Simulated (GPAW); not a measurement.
# O K-edge XANES of LiMnO2 (C2/m), part 2 of 2

What does one-electron theory with a core hole give for the O K edge of LiMnO2 (C2/m)?

GPAW 26.7.0; X-ray absorption from dipole matrix elements to empty bands, plane-wave PAW LDA+U.

So far. Step 2 (The field without a hole): The mesh shows a gap of 2.09 eV, so the hole is first treated in a charged cell, without the excited electron. Step 3 (Spectrum without a core hole, O atom 3): Main maxima below 24 eV (height): 0.3 eV (1.33), 2.3 eV (1.41) and 10.5 eV (2.39). A K edge sees empty p states; the first features are O p mixed into the empty d states of the Mn neighbours, and the broad ones above probably into the cations' higher empty bands.

## 5. Spectrum with FCH, O atom 3

The holes are 6.4 Å apart. In GPAW the data set carries the hole's charge, so charge=0 means a charged cell and charge=-1 a neutral one. The excited electron is left out and a uniform background balances the charge. After the field has converged, empty bands are computed with the density fixed and the dipole matrix elements are summed.

The input, xas.py:

```python
import numpy as np
from ase import Atoms
from ase.parallel import parprint, paropen
from gpaw import GPAW, PW, FermiDirac, Mixer, MixerDif, setup_paths
from gpaw.test import gen
setup_paths.insert(0, '.')
gen('O', name='fch1s', xcname='LDA', corehole=(1, 0, 1), write_xml=True)
from gpaw.mpi import world
world.barrier()

atoms = Atoms('Mn8O16Li8',
    cell=[[-0.35268205, 4.21481173, -4.80625565],
     [5.08805926, -1.40493724, -4.80625565],
     [-5.79342335, -1.40493724, -4.80625565]],
    scaled_positions=[[0, 0, 0],
     [0, 0.5, 0.5],
     [0.5, 0.25, 0.25],
     [0.5, 0.75, 0.75],
     [0.75, 0.875, 0.375],
     [0.75, 0.375, 0.875],
     [0.25, 0.125, 0.625],
     [0.25, 0.625, 0.125],
     [0.80844134, 0.15791713, 0.2674069],
     [0.80844134, 0.65791713, 0.7674069],
     [0.30844134, 0.40791713, 0.5174069],
     [0.30844134, 0.90791713, 0.0174069],
     [0.55844134, 0.53291713, 0.1424069],
     [0.55844134, 0.03291713, 0.6424069],
     [0.05844134, 0.78291713, 0.3924069],
     [0.05844134, 0.28291713, 0.8924069],
     [0.94155866, 0.21708287, 0.6075931],
     [0.94155866, 0.71708287, 0.1075931],
     [0.44155866, 0.46708287, 0.8575931],
     [0.44155866, 0.96708287, 0.3575931],
     [0.69155866, 0.59208287, 0.4825931],
     [0.69155866, 0.09208287, 0.9825931],
     [0.19155865, 0.84208287, 0.7325931],
     [0.19155865, 0.34208287, 0.2325931],
     [0.875, 0.9375, 0.6875],
     [0.875, 0.4375, 0.1875],
     [0.375, 0.1875, 0.9375],
     [0.375, 0.6875, 0.4375],
     [0.625, 0.8125, 0.0625],
     [0.625, 0.3125, 0.5625],
     [0.125, 0.0625, 0.3125],
     [0.125, 0.5625, 0.8125]],
    magmoms=[4.0, 4.0, 4.0, 4.0, -4.0, -4.0, -4.0, -4.0, 0.0, 0.0, 0.0, 0.0, 0.0, 0.0, 0.0, 0.0, 0.0, 0.0, 0.0, 0.0, 0.0, 0.0, 0.0, 0.0, 0.0, 0.0, 0.0, 0.0, 0.0, 0.0, 0.0, 0.0],
    pbc=True)
atoms.calc = calc = GPAW(legacy_gpaw=True, mode=PW(500, force_complex_dtype=True), xc='LDA', setups={'Mn': ':d,4', 8: 'fch1s'},
    kpts={'size': (2, 2, 2), 'gamma': True}, occupations=FermiDirac(0.02),
    charge=0, mixer=MixerDif(0.05, 8, 50), maxiter=150,
    convergence={'density': 0.0001, 'eigenstates': 1e-6}, txt='scf.txt')
energy = atoms.get_potential_energy() + calc.get_reference_energy()
ef = calc.get_fermi_level()
out = dict(energy=energy, fermi=ef, forces=atoms.get_forces().tolist(), magmoms=atoms.get_magnetic_moments().tolist())
parprint(f'all-electron energy {energy:.4f} eV, Fermi level {ef:.4f} eV')
ev = np.array([[calc.get_eigenvalues(k, s) for k in range(len(calc.get_ibz_k_points()))] for s in range(calc.get_number_of_spins())])
out['homo'], out['lumo'], out['counts'] = ev[ev < ef].max(), ev[ev > ef].min(), sorted(set((ev < ef).sum((0, 2)).tolist()))
out['filled'] = (ev[:, 0] < ef).sum(1).tolist()

from ase.units import Ha
from gpaw.xas import dipole_matrix_elements
nb = int(calc.get_number_of_electrons() / 2) + 217
top, nb = nb, nb + 8 + nb // 12
nscf = calc.fixed_density(kpts={'size': (3, 3, 2), 'gamma': True}, nbands=nb,
    convergence={'bands': top, 'eigenstates': 5e-3}, maxiter=60, txt='nscf.txt')
cell = atoms.cell.array
ops = [cell.T @ U.T @ np.linalg.inv(cell.T) for U in nscf.wfs.kd.symmetry.op_scc]
filled = [112, 112]  # bands filled in the ground state, by spin
E = np.arange(-6, 34, 0.1)
fwhm = np.interp(E, [4, 25], [0.9, 3.5])
Y, X, zero, highest = 0, 0, 1e9, 1e9
for spin in range(nscf.get_number_of_spins()):
    wfs = nscf.wfs
    mine = wfs.bd.get_slice()  # this rank's bands
    A = dipole_matrix_elements(wfs.setups[8])
    eps = np.zeros((wfs.kd.nibzkpts, nb))
    d = np.zeros((3, A.shape[1], wfs.kd.nibzkpts, nb), complex)
    for kpt in wfs.kpt_u:
        if kpt.s == spin and 8 in kpt.P_ani:
            eps[kpt.k, mine] = kpt.eps_n * Ha
            d[:, :, kpt.k, mine] = (kpt.weight * wfs.nspins / 2) ** 0.5 * np.inner(A, kpt.P_ani[8])
    world.sum(eps)
    world.sum(d)
    T = np.einsum('amkn,bmkn->abkn', d, d.conj()).real
    T = sum(np.einsum('ai,ijkn,bj->abkn', R, T, R) for R in ops) / len(ops)
    empty = np.ones_like(eps, bool) & (np.arange(nb) >= filled[spin])
    zero, highest = min(zero, eps[empty].min()), min(highest, eps[:, top - 1].min())
    lines = [(eps, T, empty)] if spin == 0 else lines + [(eps, T, empty)]
for eps, T, empty in lines:
    f = np.einsum('aakn->akn', T).reshape(3, -1)
    x = eps.ravel() - zero
    w = np.interp(x, E, fwhm) / 2.35482
    g = np.exp(-0.5 * ((E[:, None] - x) / w) ** 2) / (w * (2 * np.pi) ** 0.5)
    Y = Y + (f * empty.ravel()) @ g.T
    X = X + (f * ~empty.ravel()) @ g.T
out.update(E=E.round(2).tolist(), xas=Y.tolist(), xes=X.tolist(), zero=zero, valid=highest - zero, nk=len(eps), nb=nb)
for i in range(0, len(E), 10):
    parprint(f'{E[i]:7.2f}', *(f'{v:10.3e}' for v in Y[:, i]))
import json
with paropen('out.json', 'w') as f:
    json.dump(out, f)
```

Run with:

```console
$ OMP_NUM_THREADS=1 mpirun -n 4 gpaw python xas.py
```

The O K spectrum, O atom 3, full core hole (charged cell) (energy from the lowest empty level; intensity scaled to a mean of 1 over the first 20 eV; polarised curves are means over the symmetry-equivalent atoms):

| E (eV) | isotropic | ε ∥ x | ε ∥ y | ε ∥ z |
| --- | --- | --- | --- | --- |
| -2.0 | 0.00 | 0.00 | 0.00 | 0.00 |
| -1.5 | 0.00 | 0.00 | 0.00 | 0.00 |
| -1.0 | 0.01 | 0.01 | 0.01 | 0.02 |
| -0.5 | 0.22 | 0.11 | 0.24 | 0.33 |
| 0.0 | 0.86 | 0.33 | 1.23 | 1.01 |
| 0.5 | 0.72 | 0.26 | 1.26 | 0.64 |
| 1.0 | 0.42 | 0.34 | 0.49 | 0.41 |
| 1.5 | 0.74 | 0.92 | 0.52 | 0.79 |
| 2.0 | 1.10 | 1.44 | 0.92 | 0.94 |
| 2.5 | 1.20 | 1.57 | 1.02 | 1.02 |
| 3.0 | 1.17 | 1.15 | 1.36 | 1.01 |
| 3.5 | 0.60 | 0.47 | 0.87 | 0.47 |
| 4.0 | 0.18 | 0.15 | 0.24 | 0.15 |
| 4.5 | 0.08 | 0.12 | 0.07 | 0.06 |
| 5.0 | 0.23 | 0.38 | 0.15 | 0.17 |
| 5.5 | 0.65 | 0.87 | 0.49 | 0.58 |
| 6.0 | 1.29 | 1.55 | 1.07 | 1.23 |
| 6.5 | 1.85 | 2.19 | 1.55 | 1.81 |
| 7.0 | 2.05 | 2.40 | 1.72 | 2.02 |
| 7.5 | 2.01 | 2.35 | 1.74 | 1.94 |
| 8.0 | 1.99 | 2.30 | 1.77 | 1.89 |
| 8.5 | 2.02 | 2.23 | 1.88 | 1.96 |
| 9.0 | 2.08 | 1.97 | 2.19 | 2.08 |
| 9.5 | 2.17 | 1.66 | 2.66 | 2.20 |
| 10.0 | 2.22 | 1.49 | 2.96 | 2.22 |
| 10.5 | 2.09 | 1.41 | 2.81 | 2.04 |
| 11.0 | 1.77 | 1.29 | 2.32 | 1.69 |
| 11.5 | 1.39 | 1.11 | 1.73 | 1.32 |
| 12.0 | 1.07 | 0.89 | 1.25 | 1.06 |
| 12.5 | 0.85 | 0.70 | 0.94 | 0.92 |
| 13.0 | 0.72 | 0.56 | 0.74 | 0.87 |
| 13.5 | 0.65 | 0.48 | 0.59 | 0.88 |
| 14.0 | 0.61 | 0.44 | 0.48 | 0.90 |
| 14.5 | 0.58 | 0.43 | 0.44 | 0.87 |
| 15.0 | 0.55 | 0.43 | 0.45 | 0.77 |
| 15.5 | 0.51 | 0.43 | 0.47 | 0.63 |
| 16.0 | 0.48 | 0.42 | 0.50 | 0.51 |
| 16.5 | 0.46 | 0.41 | 0.54 | 0.43 |
| 17.0 | 0.46 | 0.38 | 0.60 | 0.40 |
| 17.5 | 0.47 | 0.36 | 0.66 | 0.41 |
| 18.0 | 0.48 | 0.34 | 0.69 | 0.42 |
| 18.5 | 0.47 | 0.32 | 0.68 | 0.43 |
| 19.0 | 0.45 | 0.31 | 0.62 | 0.41 |
| 19.5 | 0.41 | 0.31 | 0.54 | 0.39 |
| 20.0 | 0.39 | 0.32 | 0.47 | 0.37 |
| 20.5 | 0.38 | 0.35 | 0.42 | 0.36 |
| 21.0 | 0.39 | 0.40 | 0.41 | 0.36 |
| 21.5 | 0.42 | 0.47 | 0.41 | 0.39 |
| 22.0 | 0.47 | 0.54 | 0.44 | 0.43 |
| 22.5 | 0.52 | 0.62 | 0.46 | 0.48 |
| 23.0 | 0.58 | 0.71 | 0.49 | 0.53 |
| 23.5 | 0.62 | 0.78 | 0.50 | 0.58 |
| 24.0 | 0.66 | 0.84 | 0.51 | 0.62 |
| 24.5 | 0.68 | 0.90 | 0.50 | 0.65 |
| 25.0 | 0.71 | 0.96 | 0.49 | 0.69 |
| 25.5 | 0.75 | 1.04 | 0.48 | 0.74 |
| 26.0 | 0.81 | 1.14 | 0.49 | 0.81 |
| 26.5 | 0.90 | 1.26 | 0.52 | 0.92 |
| 27.0 | 1.00 | 1.37 | 0.59 | 1.05 |
| 27.5 | 1.12 | 1.47 | 0.69 | 1.19 |
| 28.0 | 1.23 | 1.53 | 0.83 | 1.32 |
| 28.5 | 1.31 | 1.55 | 0.99 | 1.39 |
| 29.0 | 1.35 | 1.51 | 1.15 | 1.41 |
| 29.5 | 1.36 | 1.42 | 1.30 | 1.35 |
| 30.0 | 1.33 | 1.32 | 1.42 | 1.25 |
| 30.5 | 1.27 | 1.21 | 1.48 | 1.12 |
| 31.0 | 1.20 | 1.10 | 1.49 | 0.99 |
| 31.5 | 1.11 | 1.01 | 1.45 | 0.88 |
| 32.0 | 1.03 | 0.93 | 1.35 | 0.80 |

Main maxima below 24 eV (height): 0.2 eV (0.94), 2.8 eV (1.24), 7.1 eV (2.05) and 9.9 eV (2.23). 

The hole costs E(hole) − E(ground) = 518.99 eV, and the lowest empty level of the hole cell on the spectrum's mesh lies at 6.21 eV, which puts the zero at 525.20 eV.

## 6. Excitation energy, O atom 3

With the excited electron kept in the cell the system stays neutral, and the energy difference is an excitation energy by itself. In a small cell that electron takes up a good share of the lowest empty band, or all of one, which shifts the value from the true onset.

Changed against the first core-hole run: core hole to XCH, with the smearing that suits a partly filled band.

The input, scf.py:

```python
import numpy as np
from ase import Atoms
from ase.parallel import parprint, paropen
from gpaw import GPAW, PW, FermiDirac, Mixer, MixerDif, setup_paths
from gpaw.test import gen
setup_paths.insert(0, '.')
gen('O', name='fch1s', xcname='LDA', corehole=(1, 0, 1), write_xml=True)
from gpaw.mpi import world
world.barrier()

atoms = Atoms('Mn8O16Li8',
    cell=[[-0.35268205, 4.21481173, -4.80625565],
     [5.08805926, -1.40493724, -4.80625565],
     [-5.79342335, -1.40493724, -4.80625565]],
    scaled_positions=[[0, 0, 0],
     [0, 0.5, 0.5],
     [0.5, 0.25, 0.25],
     [0.5, 0.75, 0.75],
     [0.75, 0.875, 0.375],
     [0.75, 0.375, 0.875],
     [0.25, 0.125, 0.625],
     [0.25, 0.625, 0.125],
     [0.80844134, 0.15791713, 0.2674069],
     [0.80844134, 0.65791713, 0.7674069],
     [0.30844134, 0.40791713, 0.5174069],
     [0.30844134, 0.90791713, 0.0174069],
     [0.55844134, 0.53291713, 0.1424069],
     [0.55844134, 0.03291713, 0.6424069],
     [0.05844134, 0.78291713, 0.3924069],
     [0.05844134, 0.28291713, 0.8924069],
     [0.94155866, 0.21708287, 0.6075931],
     [0.94155866, 0.71708287, 0.1075931],
     [0.44155866, 0.46708287, 0.8575931],
     [0.44155866, 0.96708287, 0.3575931],
     [0.69155866, 0.59208287, 0.4825931],
     [0.69155866, 0.09208287, 0.9825931],
     [0.19155865, 0.84208287, 0.7325931],
     [0.19155865, 0.34208287, 0.2325931],
     [0.875, 0.9375, 0.6875],
     [0.875, 0.4375, 0.1875],
     [0.375, 0.1875, 0.9375],
     [0.375, 0.6875, 0.4375],
     [0.625, 0.8125, 0.0625],
     [0.625, 0.3125, 0.5625],
     [0.125, 0.0625, 0.3125],
     [0.125, 0.5625, 0.8125]],
    magmoms=[4.0, 4.0, 4.0, 4.0, -4.0, -4.0, -4.0, -4.0, 0.0, 0.0, 0.0, 0.0, 0.0, 0.0, 0.0, 0.0, 0.0, 0.0, 0.0, 0.0, 0.0, 0.0, 0.0, 0.0, 0.0, 0.0, 0.0, 0.0, 0.0, 0.0, 0.0, 0.0],
    pbc=True)
atoms.calc = calc = GPAW(legacy_gpaw=True, mode=PW(500, force_complex_dtype=True), xc='LDA', setups={'Mn': ':d,4', 8: 'fch1s'},
    kpts={'size': (2, 2, 2), 'gamma': True}, occupations=FermiDirac(0.04),
    charge=-1, mixer=MixerDif(0.05, 8, 50), maxiter=150,
    convergence={'density': 0.0001, 'eigenstates': 1e-6}, txt='scf.txt')
energy = atoms.get_potential_energy() + calc.get_reference_energy()
ef = calc.get_fermi_level()
out = dict(energy=energy, fermi=ef, forces=atoms.get_forces().tolist(), magmoms=atoms.get_magnetic_moments().tolist())
parprint(f'all-electron energy {energy:.4f} eV, Fermi level {ef:.4f} eV')
ev = np.array([[calc.get_eigenvalues(k, s) for k in range(len(calc.get_ibz_k_points()))] for s in range(calc.get_number_of_spins())])
out['homo'], out['lumo'], out['counts'] = ev[ev < ef].max(), ev[ev > ef].min(), sorted(set((ev < ef).sum((0, 2)).tolist()))
out['filled'] = (ev[:, 0] < ef).sum(1).tolist()
import json
with paropen('out.json', 'w') as f:
    json.dump(out, f)
```

Run with:

```console
$ OMP_NUM_THREADS=1 mpirun -n 4 gpaw python scf.py
```

The run stopped without converging, so none of its numbers is a property of the system.

The iterations didn't settle within their limit, so this step gives no result.

## 7. What the core hole does

Both curves are counted from their own zero, so only the shift of weight within the empty states shows.

| E (eV) | no hole | FCH |
| --- | --- | --- |
| -2.0 | 0.00 | 0.00 |
| -1.0 | 0.01 | 0.01 |
| 0.0 | 1.11 | 0.86 |
| 1.0 | 0.65 | 0.42 |
| 2.0 | 1.32 | 1.10 |
| 3.0 | 1.14 | 1.17 |
| 4.0 | 0.10 | 0.18 |
| 5.0 | 0.37 | 0.23 |
| 6.0 | 0.86 | 1.29 |
| 7.0 | 1.17 | 2.05 |
| 8.0 | 1.40 | 1.99 |
| 9.0 | 1.61 | 2.08 |
| 10.0 | 2.23 | 2.22 |
| 11.0 | 2.25 | 1.77 |
| 12.0 | 1.54 | 1.07 |
| 13.0 | 1.03 | 0.72 |
| 14.0 | 0.82 | 0.61 |
| 15.0 | 0.66 | 0.55 |
| 16.0 | 0.51 | 0.48 |
| 17.0 | 0.51 | 0.46 |
| 18.0 | 0.52 | 0.48 |
| 19.0 | 0.43 | 0.45 |
| 20.0 | 0.35 | 0.39 |
| 21.0 | 0.36 | 0.39 |
| 22.0 | 0.41 | 0.47 |
| 23.0 | 0.44 | 0.58 |
| 24.0 | 0.46 | 0.66 |
| 25.0 | 0.48 | 0.71 |
| 26.0 | 0.55 | 0.81 |
| 27.0 | 0.71 | 1.00 |
| 28.0 | 0.90 | 1.23 |
| 29.0 | 1.05 | 1.35 |
| 30.0 | 1.09 | 1.33 |
| 31.0 | 1.03 | 1.20 |
| 32.0 | 0.91 | 1.03 |

With each curve scaled to its own mean, the area from −2 to 6 eV with the hole is 4.4 against 5.0, and the centre of weight from −1 to 20 eV moves by -0.2 eV (first and strongest maxima below 20 eV: 0.3 eV (1.33), 2.3 eV (1.41) and 10.5 eV (2.39) without the hole, 0.2 eV (0.94), 2.8 eV (1.24), 7.1 eV (2.05) and 9.9 eV (2.23) with it): the weight at the onset falls, probably as the absorber's own filled states drop away from the neighbours' empty ones and mix less with them.

## 8. Results

| Property | Result |
| --- | --- |
| absorber and edge | O K, atom 3 of the ground-state input (counted from 1) |
| surroundings | 2 Mn at 1.92 Å, 2 Li at 2.09 Å, 1 Li at 2.26 Å and 1 Mn at 2.33 Å (distorted octahedral, site symmetry m) |
| highest intensity below 16 eV | 9.9 eV above the zero, height 2.23 |
| photon energy of the zero (spin-polarised hole, raw) | 525.2 eV (LDA puts this hole about 4 eV below PBE, itself good to a few eV) |

The O K edge of atom 3, with 2 Mn at 1.92 Å, 2 Li at 2.09 Å, 1 Li at 2.26 Å and 1 Mn at 2.33 Å (distorted octahedral, site symmetry m), has its highest intensity of the first 16 eV at 9.9 eV above the zero, near 535 eV in photon energy (LDA puts this hole about 4 eV below PBE, itself good to a few eV), 2.2 times the mean level of the first 20 eV (Gaussian full width 0.9 eV up to 4 eV, rising linearly to 3.5 eV at 25 eV). With each curve scaled to its own mean, the area from −2 to 6 eV with the hole is 4.4 against 5.0, and the centre of weight from −1 to 20 eV moves by -0.2 eV (first and strongest maxima below 20 eV: 0.3 eV (1.33), 2.3 eV (1.41) and 10.5 eV (2.39) without the hole, 0.2 eV (0.94), 2.8 eV (1.24), 7.1 eV (2.05) and 9.9 eV (2.23) with it): the weight at the onset falls, probably as the absorber's own filled states drop away from the neighbours' empty ones and mix less with them. At the O K edge of atom 3 polarisation matters most near 10.2 eV, where the curves differ by 1.5 on this scale. The same cell was also set up in Quantum ESPRESSO; that part failed, was judged unsound or used a data set known to give false states; its runs are listed without their results. The hole lies in one spin channel, while the script sums the empty states of both and takes the lower zero; where the two channels are split, this blurs and shifts the curve. The spins start antiferromagnetically in a simple order, which needn't be the measured one; gap and edge can depend on it. The holes are only 6.4 Å apart, so the shape is probably not converged with cell size; no larger cell was run here. The mesh is coarse (0.46 Å⁻¹ between points), so small maxima may be mesh ripples. The structure is a computed Materials Project entry and may be a hypothetical form.

[Logs are printed without paths, hosts, clocks, repeated set-up lines and the standing remarks that a program may print on its own settings, such as how far it seeks lower states.]

[Hosts, paths, dates, database ids (printed as entryN), source tags and the programs' standing remarks are cut or masked in the printed files.]

[Lists of maxima count a maximum above −3 eV only where it reaches 4 % of the highest in the window and stands out from its surroundings by 2 % of it (1.5 % where it reaches 55 %); shoulders and weaker maxima are passed over, and of the rest the first, up to two pre-edge ones and the few strongest are named.]
